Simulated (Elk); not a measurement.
## Collinear magnetic orders of CrPdO2 with Elk

Aim: find out whether CrPdO2 carries moments, and which collinear order costs least.

Main program and level: Elk 11.2.3 (patched build); PBE with U = 3.50 eV on Cr d; all-electron APW+lo, Dirac cores, scalar-relativistic bands.

**What experiment says.**

“Magnetic structure of the conductive triangular-lattice antiferromagnet PdCrO2” (2014, arxiv:1403.2804) reports for PdCrO2, delafossite, by single-crystal neutron diffraction, magnetic refinement (NaCl-flux-grown single crystal, zero field, 2 K): moment (ordered moment per Cr, 120-degree structure models (3) and (4)) 2.2 μB [model-dependent refined moment; no uncertainty given; coplanar and non-coplanar models …].

This is a report of a sequence of runs, with most program output left out.

### 1. Starting point

It takes space group R-3m (No. 166, trigonal). Conventional cell: a = 2.944 Å, b = 2.944 Å, c = 18.058 Å, α = 90.00°, β = 90.00°, γ = 120.00°. Cr has 6 O at 1.97 Å nearest. Nearest to Pd lie 2 O at 2.01 Å. Nearest to O lie 3 Cr at 1.97 Å and 1 Pd at 2.01 Å. Farther neighbours and most contacts between anions are not listed.

The cell comes from a database of computed structures and need not be the stable phase.

### 2. Run 1 (ferro +)

Parallel moments need no larger cell; this start tests for a ferromagnetic state only. A Hubbard U of customary size acts on the open shell; it was not fitted to this crystal.

Moments are seeded by fields in the spheres (the last three columns under atoms), set against the wanted direction and reduced each loop.

The input, elk.in:

```
tasks
  0

xctype
  20

rgkmax
  7.0

nempty
  8

swidth
  0.000735

reducebf
  0.6

epsengy
  1e-05

maxscl
  100

lmaxi
  3

spinpol
  .true.

sppath
  './'

avec
  2.78178322832 1.60606329560 11.37501297425
  -2.78178322832 1.60606329560 11.37501297425
  0.00000000000 -3.21212659139 11.37501297425

atoms
  3
  'Cr.in'
  1
  0.5000000000 0.5000000000 0.5000000000   0.000000 0.000000 -0.300000
  'Pd.in'
  1
  0.0000000000 0.0000000000 0.0000000000   0.000000 0.000000 0.000000
  'O.in'
  2
  0.8886740900 0.8886740900 0.8886740900   0.000000 0.000000 0.000000
  0.1113259100 0.1113259100 0.1113259100   0.000000 0.000000 0.000000

ngridk
  10 10 10

dft+u
  1 1
  1 2 0.128623 0.000000
```

Command:

```sh
OMP_NUM_THREADS=8 elk
```

It took 6.2 min on 8 threads of Arm Neoverse V1, shared host; peak memory 0.74 GiB; 41 min of CPU time.

Spin moment in the muffin-tin sphere by atom:

```tsv
atom	spin moment in the muffin-tin sphere (μB)
Cr1	2.82
Pd2	-0.09
O3	-0.02
O4	-0.02
```

Numbers from this step:

```yaml
density_of_states_at_the_fermi_level: 1.403 states/eV/cell
moment_between_the_spheres: 0.1494 μB
magnetization: 2.834 μB
final_state: ferromagnetic
```

After 28 cycles the largest moment stands at 2.82 μB.

### 3. Order 2, typed as antiferro q=(0,1/2,1/2) +-

Another pattern of signs weighs the neighbour shells otherwise.

This order needs a doubled cell of 8 atoms. Its mesh is chosen so that both cells sample the same points.

The input, elk.in:

```
tasks
  0

xctype
  20

rgkmax
  7.0

nempty
  8

swidth
  0.000735

reducebf
  0.6

epsengy
  1e-05

maxscl
  100

lmaxi
  3

spinpol
  .true.

sppath
  './'

avec
  2.78178322832 1.60606329560 11.37501297425
  -5.56356645664 3.21212659120 22.75002594850
  -2.78178322832 -1.60606329579 22.75002594850

atoms
  3
  'Cr.in'
  2
  0.5000000000 0.0000000000 0.5000000000   0.000000 0.000000 -0.300000
  0.5000000000 0.5000000000 0.5000000000   0.000000 0.000000 0.300000
  'Pd.in'
  2
  0.0000000000 0.0000000000 0.0000000000   0.000000 0.000000 0.000000
  0.0000000000 0.5000000000 0.0000000000   0.000000 0.000000 0.000000
  'O.in'
  4
  0.8886740900 0.0000000000 0.8886740900   0.000000 0.000000 0.000000
  0.8886740900 0.5000000000 0.8886740900   0.000000 0.000000 0.000000
  0.1113259100 0.0000000000 0.1113259100   0.000000 0.000000 0.000000
  0.1113259100 0.5000000000 0.1113259100   0.000000 0.000000 0.000000

ngridk
  10 5 10

dft+u
  1 1
  1 2 0.128623 0.000000
```

Command:

```sh
OMP_NUM_THREADS=8 elk
```

Run time: 41 min. Hardware: 8 threads; peak memory 1.4 GiB; 4.7 h of CPU time.

Spin moment in the muffin-tin sphere by atom:

```tsv
atom	spin moment in the muffin-tin sphere (μB)
Cr1	2.78
Cr2	-2.78
Pd3	-0.01
Pd4	0.01
O5	0.00
O6	0.00
O7	0.00
O8	0.00
```

Read from the output:

- density of states at the Fermi level: 4.620 states/eV/cell
- moment between the spheres: 0 μB
- magnetization: 0 μB
- final state: antiferromagnetic

It lies 6.94 meV a seeded atom under the first start, and its largest moment is 2.78 μB against 2.82 μB.

### 4. Start 3: no spin polarisation

This run holds no moments, which gives a state to set the others against.

The input, elk.in:

```
tasks
  0

xctype
  20

rgkmax
  7.0

nempty
  8

swidth
  0.000735

epsengy
  1e-05

maxscl
  100

lmaxi
  3

sppath
  './'

avec
  2.78178322832 1.60606329560 11.37501297425
  -2.78178322832 1.60606329560 11.37501297425
  0.00000000000 -3.21212659139 11.37501297425

atoms
  3
  'Cr.in'
  1
  0.5000000000 0.5000000000 0.5000000000   0.000000 0.000000 0.000000
  'Pd.in'
  1
  0.0000000000 0.0000000000 0.0000000000   0.000000 0.000000 0.000000
  'O.in'
  2
  0.8886740900 0.8886740900 0.8886740900   0.000000 0.000000 0.000000
  0.1113259100 0.1113259100 0.1113259100   0.000000 0.000000 0.000000

ngridk
  10 10 10

dft+u
  1 1
  1 2 0.128623 0.000000
```

Command:

```sh
OMP_NUM_THREADS=8 elk
```

Wall time 4.4 min (8 threads); peak memory 0.43 GiB.

Numbers from this step:

```
density of states at the Fermi level : 5.163 states/eV/cell
final state                          : non-magnetic (no spin polarisation)
```

It lies 2961 meV a seeded atom over the first start.

### 5. Ranking

These are free energies at a smearing of 0.02 eV, so its entropy term is in the differences. They are divided by the number of seeded atoms, so that cells of unlike size compare. Wavevectors q in the names are fractions of the reciprocal vectors of the first run's cell.

Orders:

```tsv
start	final state	typed order kept	energy over the lowest (meV a seeded atom)	largest sphere moment (μB)	net moment (μB a primitive cell)	DOS at the Fermi level (states/eV a primitive cell)	mesh matched	CPU time (s)
ferro +	ferromagnetic	yes	6.942	2.821	2.834	1.403	yes	2486
antiferro q=(0,1/2,1/2) +-	antiferromagnetic	yes	0	2.782	0	2.31	yes	16977
no spin polarisation	non-magnetic	-	2968	0	0	5.163	yes	1963
```

### 6. Results

| Quantity | Value |
| --- | --- |
| lowest state found | antiferromagnetic (typed antiferro q=(0,1/2,1/2) +-) |
| largest site moment | 2.78 μB |
| next state | ferromagnetic, 6.94 meV a seeded atom higher |
| run without spin seeds, over the lowest | 2968 meV a seeded atom |

In words: The lowest state found is antiferromagnetic, reached from the start antiferro q=(0,1/2,1/2) +-, with moments up to 2.78 μB. The next state costs 6.9 meV a seeded atom. Under a U a spinless open shell is left with part-filled orbitals, which the U penalises, so its energy is no clean measure of what the moments gain. Only 3 starts are shown; other collinear patterns, canted and longer-period orders are not. Computed site moments are spin alone, inside the muffin-tin sphere; measured ones also hold the orbital part and what lies outside the sphere, and fluctuations can lower them. With a GGA and lmaxo under 10 this build's totals carry angular errors that reach some ten meV an atom in oxides, so smaller differences are in doubt.

Calculation against experiment:

| quantity | measured | PBE with U = 3.50 eV on Cr d |
| --- | --- | --- |
| moment (Cr) (μB) | 2.2 | 2.78 (+26.4 %) |

Measured values from arxiv:1403.2804 (2014).

How well it matches: The moment is off by +26.4 %. No cell relaxation is part of this session.

[Logs and program files are shortened in this print: banners, set-up blocks, solver, clock and traceback lines can be left out without a mark of their own.]

[Logs are printed without paths, hosts, clocks, repeated set-up lines and the standing remarks that a program may print on its own settings, such as how far it seeks lower states.]

[Hosts, paths, dates, database ids (printed as entryN), source tags and the programs' standing remarks are cut or masked in the printed files.]

[Where a cell is said to come from a database of computed structures, the database is the Materials Project.]
